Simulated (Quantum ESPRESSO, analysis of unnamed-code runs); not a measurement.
## MgO (Fm-3m):V_O, the line between charges +2/+1 (Quantum ESPRESSO)

How strongly does a change of charge (+2/+1) at V_O couple to the lattice of MgO (Fm-3m)? Model: a cell of 54 host atoms with 1 O taken out.

Method: Quantum ESPRESSO plane-wave DFT, LDA, GBRV 1.5 LDA potentials; two charge states of a defect supercell and the line between their minima, in Quantum ESPRESSO 7.5.

## (1) The structure

The cell holds 53 atoms: 27 Mg and 26 O. Cell: a = 8.828 Å, b = 8.828 Å, c = 8.828 Å, α = 60.0°, β = 60.0°, γ = 60.0°. It derives from MgO. Nearest the centre at fractional (0.500, 0.500, 0.500): Mg34 at 2.05 Å, Mg44 at 2.07 Å, Mg46 at 2.08 Å, Mg32 at 2.08 Å, Mg50 at 2.08 Å, Mg28 at 2.08 Å, O33 at 2.91 Å, O16 at 2.92 Å. The cell carries charge +2.

The host's cell was relaxed beforehand at this level; the supercell's shortest repeat is 8.8 Å, and it is sampled at the zone centre.

## (2) Relaxation at charge +2

Each charge is relaxed from slightly displaced atoms, without symmetry and at a held total moment; a net charge is offset by a uniform background.

Contents of pw.in:

```
&CONTROL
  calculation = 'relax'
  prefix = 'pwscf'
  outdir = './tmp'
  pseudo_dir = './pseudo'
  tprnfor = .true.
  disk_io = 'low'
  nstep = 90
  forc_conv_thr = 0.00047
  etot_conv_thr = 0.0001
/
&SYSTEM
  ibrav = 0
  nat = 53
  ntyp = 2
  ecutwfc = 45
  ecutrho = 360
  nbnd = 220
  occupations = 'smearing'
  smearing = 'fd'
  degauss = 0.00073499
  tot_charge = 2
  nosym = .true.
/
&ELECTRONS
  conv_thr = 5d-08
  electron_maxstep = 100
  mixing_beta = 0.5
/
&IONS
  ion_dynamics = 'bfgs'
/
ATOMIC_SPECIES
Mg    24.3050 mg_lda_v1.4.uspp.F.UPF
O     15.9990 o_lda_v1.2.uspp.F.UPF
CELL_PARAMETERS angstrom
   0.0000000000    6.2421889378    6.2421889378
   6.2421889378    0.0000000000    6.2421889378
   6.2421889378    6.2421889378    0.0000000000
ATOMIC_POSITIONS crystal
Mg     0.0000280881   -0.0006868423    0.0006897983
O      0.1659989616    0.1649514419    0.1662417964
Mg     0.0009466212   -0.0021293950    0.3356072537
O      0.1684295146    0.1657614194    0.4994142441
Mg    -0.0012797603    0.0012094681    0.6657105093
O      0.1636663568    0.1685673244    0.8331034914
Mg    -0.0014779071    0.3303855452   -0.0016208562
O      0.1657522146    0.5015663012    0.1645354408
Mg    -0.0034368253    0.3307223770    0.3363209630
O      0.1673917740    0.4995471745    0.4991583447
Mg     0.0000887470    0.3308932018    0.6654298770
O      0.1679429031    0.4967832552    0.8346064397
Mg     0.0004004739    0.6648637991    0.0017247178
O      0.1670102335    0.8331430343    0.1665885455
Mg     0.0031960177    0.6667359060    0.3303202809
O      0.1697015172    0.8305852909    0.4990302488
Mg     0.0040900877    0.6644082915    0.6673835864
O      0.1688900390    0.8324957479    0.8312890237
Mg     0.3343007525   -0.0011272605    0.0006736164
O      0.5001148789    0.1649281692    0.1700085622
Mg     0.3326855104    0.0009536494    0.3328678267
O      0.5004946546    0.1657005526    0.4981132819
Mg     0.3320392324   -0.0018863406    0.6707127397
O      0.4993381240    0.1625407515    0.8355497203
Mg     0.3352832478    0.3344040299   -0.0021836952
O      0.4983356881    0.5007786228    0.1675446836
Mg     0.3349501939    0.3306879275    0.3353775188
Mg     0.3339767363    0.3323997186    0.6668705364
O      0.4988846408    0.5010876731    0.8317715856
Mg     0.3360520882    0.6655172856    0.0000834540
O      0.5004237156    0.8320929101    0.1678490728
Mg     0.3327636491    0.6686382206    0.3338900424
O      0.4999391670    0.8293374065    0.5008939063
Mg     0.3343316904    0.6635057807    0.6649366507
O      0.5015006522    0.8298340476    0.8372268384
Mg     0.6682554853   -0.0004041061   -0.0010952323
O      0.8341418702    0.1675461505    0.1653632785
Mg     0.6647048972    0.0017714965    0.3328111765
O      0.8323361683    0.1682882259    0.4984632351
Mg     0.6690970270   -0.0019671913    0.6665721858
O      0.8323734000    0.1673415802    0.8328730236
Mg     0.6681435267    0.3327283785   -0.0041956359
O      0.8348100738    0.4943273841    0.1672243292
Mg     0.6656775371    0.3361943809    0.3322907308
O      0.8328303398    0.5035047019    0.4968099742
Mg     0.6645262777    0.3348155006    0.6686489263
O      0.8336737204    0.5022995204    0.8306496521
Mg     0.6663042999    0.6651227396    0.0002393560
O      0.8340607431    0.8356266651    0.1628688792
Mg     0.6680283690    0.6653369834    0.3342927437
O      0.8331020289    0.8322184007    0.4994462787
Mg     0.6658458637    0.6667667568    0.6665857023
O      0.8360076191    0.8346337531    0.8287201942
K_POINTS gamma
```

The run is started by

```console
> OMP_NUM_THREADS=1 mpirun -n 4 pw.x -in pw.in > pw.out
```

Log:

```text
[shortened: banners, details of potentials and solvers, and blank lines are left out]
     gamma-point specific algorithms are used
     one sub-group per band group will be used
     scalapack distributed-memory algorithm (size of sub-group:  2*  2 procs)
     bravais-lattice index     =            0
     lattice parameter (alat)  =      16.6821  a.u.
     unit-cell volume          =    3282.7463 (a.u.)^3
     number of atoms/cell      =           53
     number of atomic types    =            2
     number of electrons       =       424.00
     number of Kohn-Sham states=          220
     kinetic-energy cutoff     =      45.0000  Ry
     charge density cutoff     =     360.0000  Ry
     scf convergence threshold =      5.0E-08
     mixing beta               =       0.5000
     number of iterations used =            8  plain     mixing
     energy convergence thresh.=      1.0E-04
     force convergence thresh. =      4.7E-04
     Exchange-correlation= SLA  PZ   NOGX NOGC
                           (   1   1   0   0   0   0   0)
     nstep                     =           90
     crystal axes: (cart. coord. in units of alat)
               a(1) = (   0.000000   0.707107   0.707107 )
               a(2) = (   0.707107   0.000000   0.707107 )
               a(3) = (   0.707107   0.707107   0.000000 )
     PseudoPot. # 1 for Mg read from file:
     mg_lda_v1.4.uspp.F.UPF
     Pseudo is Ultrasoft, Zval = 10.0
[...]
PseudoPot. # 2 for O  read from file:
     o_lda_v1.2.uspp.F.UPF
     Pseudo is Ultrasoft + core correction, Zval =  6.0
[...]
atomic species   valence    mass     pseudopotential
     Mg               10.00    24.30500     Mg( 1.00)
     O                 6.00    15.99900     O ( 1.00)
     No symmetry found
     site n.     atom                  positions (alat units)
         1        Mg     tau(   1) = (   0.0000021   0.0005076  -0.0004658  )
         2        O      tau(   2) = (   0.2341890   0.2349297   0.2340173  )
         3        Mg     tau(   3) = (   0.2358045   0.2379795  -0.0008363  )
         4        O      tau(   4) = (   0.4703502   0.4722369   0.2363087  )
[...]
number of k points=     1  Fermi-Dirac smearing, width (Ry)=  0.0007
                       cart. coord. in units 2pi/alat
        k(    1) = (   0.0000000   0.0000000   0.0000000), wk =   2.0000000
     Dense  grid:   189552 G-vectors     FFT dimensions: ( 108, 108, 108)
     Smooth grid:    66966 G-vectors     FFT dimensions: (  72,  72,  72)
     Check: negative core charge=   -0.000002
     starting charge     417.8945, renormalised to     424.0000
     Self-consistent Calculation
     iteration #  1     ecut=    45.00 Ry     beta= 0.50
     total energy              =   -4220.88627747 Ry
     estimated scf accuracy    <      10.78972120 Ry
     iteration #  2     ecut=    45.00 Ry     beta= 0.50
     total energy              =   -4223.70721417 Ry
     estimated scf accuracy    <       3.74785912 Ry
     iteration #  3     ecut=    45.00 Ry     beta= 0.50
     total energy              =   -4224.33076643 Ry
     estimated scf accuracy    <       0.53859166 Ry
[...]
[... 68 further cycles ...]
[...]
estimated scf accuracy    <       0.00000014 Ry
     iteration #  4     ecut=    45.00 Ry     beta= 0.50
     total energy              =   -4224.53366195 Ry
     estimated scf accuracy    <       0.00000002 Ry
     iteration #  5     ecut=    45.00 Ry     beta= 0.50
     total energy              =   -4224.53366195 Ry
     estimated scf accuracy    <          1.6E-09 Ry
     iteration #  6     ecut=    45.00 Ry     beta= 0.50
     End of self-consistent calculation
          k = 0.0000 0.0000 0.0000 (  8313 PWs)   bands (ev):
   -63.7842 -63.7829 -63.7822 -63.7820 -63.7815 -63.7805 -63.5176 -63.5146
   -63.5140 -63.5139 -63.5136 -63.5131 -63.5127 -63.5118 -63.5110 -63.5100
   -63.5097 -63.5091 -63.3270 -63.3269 -63.3235 -63.3231 -63.3230 -63.3230
   -63.3229 -63.3224 -63.0428 -31.3178 -31.3106 -31.3097 -31.3092 -31.3059
[...]
the Fermi energy is     8.2234 ev
!    total energy              =   -4224.53366195 Ry
     estimated scf accuracy    <          9.0E-11 Ry
     smearing contrib. (-TS)   =       0.00000000 Ry
     internal energy E=F+TS    =   -4224.53366195 Ry
     The total energy is F=E-TS. E is the sum of the following terms:
     one-electron contribution =   -2377.02291382 Ry
     hartree contribution      =    1311.19401665 Ry
     xc contribution           =    -637.21629510 Ry
     ewald contribution        =   -2521.48846968 Ry
     convergence has been achieved in   6 iterations
     Forces acting on atoms (cartesian axes, Ry/au):
     atom    1 type  1   force =    -0.00007659    0.00011049   -0.00006184
     atom    2 type  2   force =    -0.00016222    0.00006423    0.00012929
     atom    3 type  1   force =     0.00018445    0.00033933   -0.00006673
     atom    4 type  2   force =    -0.00005434   -0.00005461    0.00003470
[...]
Total force =     0.002537     Total SCF correction =     0.000026
     Energy error            =      2.1E-05 Ry
     Gradient error          =      5.6E-04 Ry/Bohr
     number of scf cycles    =  11
     number of bfgs steps    =  10
     energy             old  =   -4224.5336405782 Ry
     energy             new  =   -4224.5336619508 Ry
     CASE: energy            _new < energy            _old
     new trust radius        =       0.0019802741 bohr
     new conv_thr            =       0.0000000005 Ry
ATOMIC_POSITIONS (crystal)
Mg               0.0003068483       -0.0006117857       -0.0003001692
O                0.1665369709        0.1656813350        0.1661556336
Mg               0.0002478628       -0.0005393681        0.3320522845
O                0.1665625439        0.1656889885        0.5008083503
[...]
Check: negative core charge=   -0.000002
     Self-consistent Calculation
     iteration #  1     ecut=    45.00 Ry     beta= 0.50
     total energy              =   -4224.53366907 Ry
     estimated scf accuracy    <       0.00000362 Ry
     iteration #  2     ecut=    45.00 Ry     beta= 0.50
     total energy              =   -4224.53366963 Ry
     estimated scf accuracy    <       0.00000034 Ry
     iteration #  3     ecut=    45.00 Ry     beta= 0.50
     total energy              =   -4224.53366967 Ry
     estimated scf accuracy    <       0.00000004 Ry
     iteration #  4     ecut=    45.00 Ry     beta= 0.50
     total energy              =   -4224.53366967 Ry
     estimated scf accuracy    <          5.3E-09 Ry
     iteration #  5     ecut=    45.00 Ry     beta= 0.50
     total energy              =   -4224.53366967 Ry
     estimated scf accuracy    <          7.7E-10 Ry
     iteration #  6     ecut=    45.00 Ry     beta= 0.50
     End of self-consistent calculation
          k = 0.0000 0.0000 0.0000 (  8313 PWs)   bands (ev):
   -63.7821 -63.7810 -63.7807 -63.7804 -63.7796 -63.7793 -63.5176 -63.5143
   -63.5140 -63.5138 -63.5136 -63.5135 -63.5132 -63.5118 -63.5114 -63.5101
   -63.5099 -63.5095 -63.3286 -63.3285 -63.3248 -63.3247 -63.3246 -63.3246
   -63.3245 -63.3243 -63.0394 -31.3161 -31.3083 -31.3082 -31.3079 -31.3040
[...]
the Fermi energy is     8.2220 ev
!    total energy              =   -4224.53366967 Ry
     estimated scf accuracy    <          7.6E-11 Ry
     smearing contrib. (-TS)   =       0.00000000 Ry
     internal energy E=F+TS    =   -4224.53366967 Ry
     The total energy is F=E-TS. E is the sum of the following terms:
     one-electron contribution =   -2376.91127490 Ry
     hartree contribution      =    1311.13827732 Ry
     xc contribution           =    -637.21582761 Ry
     ewald contribution        =   -2521.54484448 Ry
     convergence has been achieved in   6 iterations
     Forces acting on atoms (cartesian axes, Ry/au):
     atom    1 type  1   force =    -0.00003760    0.00004936   -0.00006139
     atom    2 type  2   force =    -0.00003268    0.00012528    0.00018583
     atom    3 type  1   force =     0.00005084    0.00024388   -0.00009024
     atom    4 type  2   force =    -0.00016819   -0.00011143    0.00014052
[...]
Total force =     0.001679     Total SCF correction =     0.000015
     Energy error            =      7.7E-06 Ry
     Gradient error          =      3.2E-04 Ry/Bohr
     bfgs converged in  12 scf cycles and  11 bfgs steps
     (criteria: energy <  1.0E-04 Ry, force <  4.7E-04 Ry/Bohr)
     End of BFGS Geometry Optimization
     Final energy             =   -4224.5336696731 Ry
Begin final coordinates
ATOMIC_POSITIONS (crystal)
Mg               0.0003068483       -0.0006117857       -0.0003001692
O                0.1665369709        0.1656813350        0.1661556336
Mg               0.0002478628       -0.0005393681        0.3320522845
O                0.1665625439        0.1656889885        0.5008083503
[...]
End final coordinates
   JOB DONE.
```

Wall time 3.7 min (4 MPI ranks of Arm Neoverse V1, shared host); peak memory 1.4 GiB; 15 min of CPU time.

Relaxation path:

```tsv
step	energy less that of the first step (eV)
0	0.0000
1	-1.4402
2	-2.2744
3	-2.4883
4	-2.5378
5	-2.5543
6	-2.5563
7	-2.5578
8	-2.5584
9	-2.5588
10	-2.5591
11	-2.5592
```

The atoms that moved most (Å):

```tsv
atom	dx	dy	dz	length
Mg34	0.207	0.006	0.011	0.207
Mg44	-0.199	0.012	-0.014	0.200
Mg46	-0.027	0.183	0.002	0.185
Mg28	-0.001	-0.004	-0.183	0.183
Mg32	-0.021	-0.181	-0.011	0.183
Mg50	-0.004	-0.014	0.180	0.181
O24	0.006	-0.050	0.068	0.084
O43	0.067	-0.013	-0.016	0.070
```

Levels next to the filling edge at the end (bands from 1, the run's own zero):

```tsv
spin	band	energy (eV)	filled by count
both	208	7.410	yes
both	209	7.410	yes
both	210	7.807	yes
both	211	7.807	yes
both	212	7.807	yes
both	213	10.044	no
both	214	13.407	no
both	215	15.059	no
both	216	15.060	no
both	217	15.062	no
```

First to last step the energy falls by 2.559 eV; the largest move, 0.21 Å, is that of Mg34.

## (3) Relaxation at charge +1

The state with one electron more starts from the ideal cell with other random displacements.

Contents of pw.in:

```
&CONTROL
  calculation = 'relax'
  prefix = 'pwscf'
  outdir = './tmp'
  pseudo_dir = './pseudo'
  tprnfor = .true.
  disk_io = 'low'
  nstep = 90
  forc_conv_thr = 0.00047
  etot_conv_thr = 0.0001
/
&SYSTEM
  ibrav = 0
  nat = 53
  ntyp = 2
  ecutwfc = 45
  ecutrho = 360
  nbnd = 221
  occupations = 'smearing'
  smearing = 'fd'
  degauss = 0.00073499
  nspin = 2
  starting_magnetization(1) = 0.05
  starting_magnetization(2) = 0.0833
  tot_magnetization = 1
  tot_charge = 1
  nosym = .true.
/
&ELECTRONS
  conv_thr = 5d-08
  electron_maxstep = 100
  mixing_beta = 0.3
/
&IONS
  ion_dynamics = 'bfgs'
/
ATOMIC_SPECIES
Mg    24.3050 mg_lda_v1.4.uspp.F.UPF
O     15.9990 o_lda_v1.2.uspp.F.UPF
CELL_PARAMETERS angstrom
   0.0000000000    6.2421889378    6.2421889378
   6.2421889378    0.0000000000    6.2421889378
   6.2421889378    6.2421889378    0.0000000000
ATOMIC_POSITIONS crystal
Mg    -0.0000547095    0.0008653057   -0.0024782813
O      0.1629782750    0.1698539797    0.1668610333
[... 25 atom lines left out ...]
Mg     0.3346801117    0.3317883591    0.6671057937
[... 3 atom lines left out ...]
Mg     0.3303788581    0.6668035108    0.3364010378
[... 1 atom line left out ...]
Mg     0.3332575657    0.6668347102    0.6666139654
[... 9 atom lines left out ...]
Mg     0.6646830628    0.3309512691    0.3343811350
[... 1 atom line left out ...]
Mg     0.6662542381    0.3342635825    0.6673437826
[... 3 atom lines left out ...]
Mg     0.6657231051    0.6667783521    0.3344392191
[... 2 atom lines left out ...]
O      0.8310048189    0.8350961848    0.8318338375
K_POINTS gamma
```

Log:

```text
[shortened: banners, details of potentials and solvers, and blank lines are left out]
[banner, memory and clock lines left out]
     gamma-point specific algorithms are used
     one sub-group per band group will be used
     bravais-lattice index     =            0
     lattice parameter (alat)  =      16.6821  a.u.
     unit-cell volume          =    3282.7463 (a.u.)^3
     number of atoms/cell      =           53
     number of atomic types    =            2
     number of electrons       =       425.00 (up: 213.00, down: 212.00)
     number of Kohn-Sham states=          221
     kinetic-energy cutoff     =      45.0000  Ry
     charge density cutoff     =     360.0000  Ry
     scf convergence threshold =      5.0E-08
     mixing beta               =       0.3000
     number of iterations used =            8  plain     mixing
     energy convergence thresh.=      1.0E-04
     force convergence thresh. =      4.7E-04
     Exchange-correlation= SLA  PZ   NOGX NOGC
                           (   1   1   0   0   0   0   0)
     nstep                     =           90
     crystal axes: (cart. coord. in units of alat)
               a(1) = (   0.000000   0.707107   0.707107 )
               a(2) = (   0.707107   0.000000   0.707107 )
               a(3) = (   0.707107   0.707107   0.000000 )
     PseudoPot. # 1 for Mg read from file:
     mg_lda_v1.4.uspp.F.UPF
     Pseudo is Ultrasoft, Zval = 10.0
[...]
PseudoPot. # 2 for O  read from file:
     o_lda_v1.2.uspp.F.UPF
     Pseudo is Ultrasoft + core correction, Zval =  6.0
[...]
atomic species   valence    mass     pseudopotential
[...]
number of bfgs steps    =   9
     energy             old  =   -4223.8193228250 Ry
     energy             new  =   -4223.8193488600 Ry
     CASE: energy            _new < energy            _old
     new trust radius        =       0.0026118876 bohr
[...]
ATOMIC_POSITIONS (crystal)
Mg              -0.0002420746        0.0002541953       -0.0003666750
[...]
Self-consistent Calculation
     iteration #  1     ecut=    45.00 Ry     beta= 0.30
     total energy              =   -4223.81936299 Ry
     estimated scf accuracy    <       0.00000640 Ry
     total magnetization       =     1.00 Bohr mag/cell
[...]
iteration #  6     ecut=    45.00 Ry     beta= 0.30
[...]
k = 0.0000 0.0000 0.0000 (  8313 PWs)   bands (ev):
   -63.7622 -63.7605 -63.7600 -63.7596 -63.7587 -63.7584 -63.5576 -63.5541
[...]
k = 0.0000 0.0000 0.0000 (  8313 PWs)   bands (ev):
   -63.7511 -63.7495 -63.7489 -63.7485 -63.7476 -63.7474 -63.5564 -63.5529
[...]
the spin up/dw Fermi energies are    10.7787    8.2907 ev
!    total energy              =   -4223.81936283 Ry
     estimated scf accuracy    <          1.4E-10 Ry
[...]
total magnetization       =     1.00 Bohr mag/cell
     absolute magnetization    =     1.03 Bohr mag/cell
     convergence has been achieved in   6 iterations
     Forces acting on atoms (cartesian axes, Ry/au):
     atom    1 type  1   force =     0.00008323   -0.00005125    0.00021818
[...]
Total force =     0.002126     Total SCF correction =     0.000037
[...]
bfgs converged in  11 scf cycles and  10 bfgs steps
[...]
End of BFGS Geometry Optimization
     Final energy             =   -4223.8193628322 Ry
[...]
ATOMIC_POSITIONS (crystal)
Mg              -0.0002420746        0.0002541953       -0.0003666750
```

It took 6.3 min on 4 MPI ranks; peak memory 1.5 GiB.

(Part 1 of 2 ends here.)

[Logs are printed without paths, hosts, clocks, repeated set-up lines and the standing remarks that a program may print on its own settings, such as how far it seeks lower states.]

[Hosts, paths, dates, database ids (printed as entryN), source tags and the programs' standing remarks are cut or masked in the printed files.]
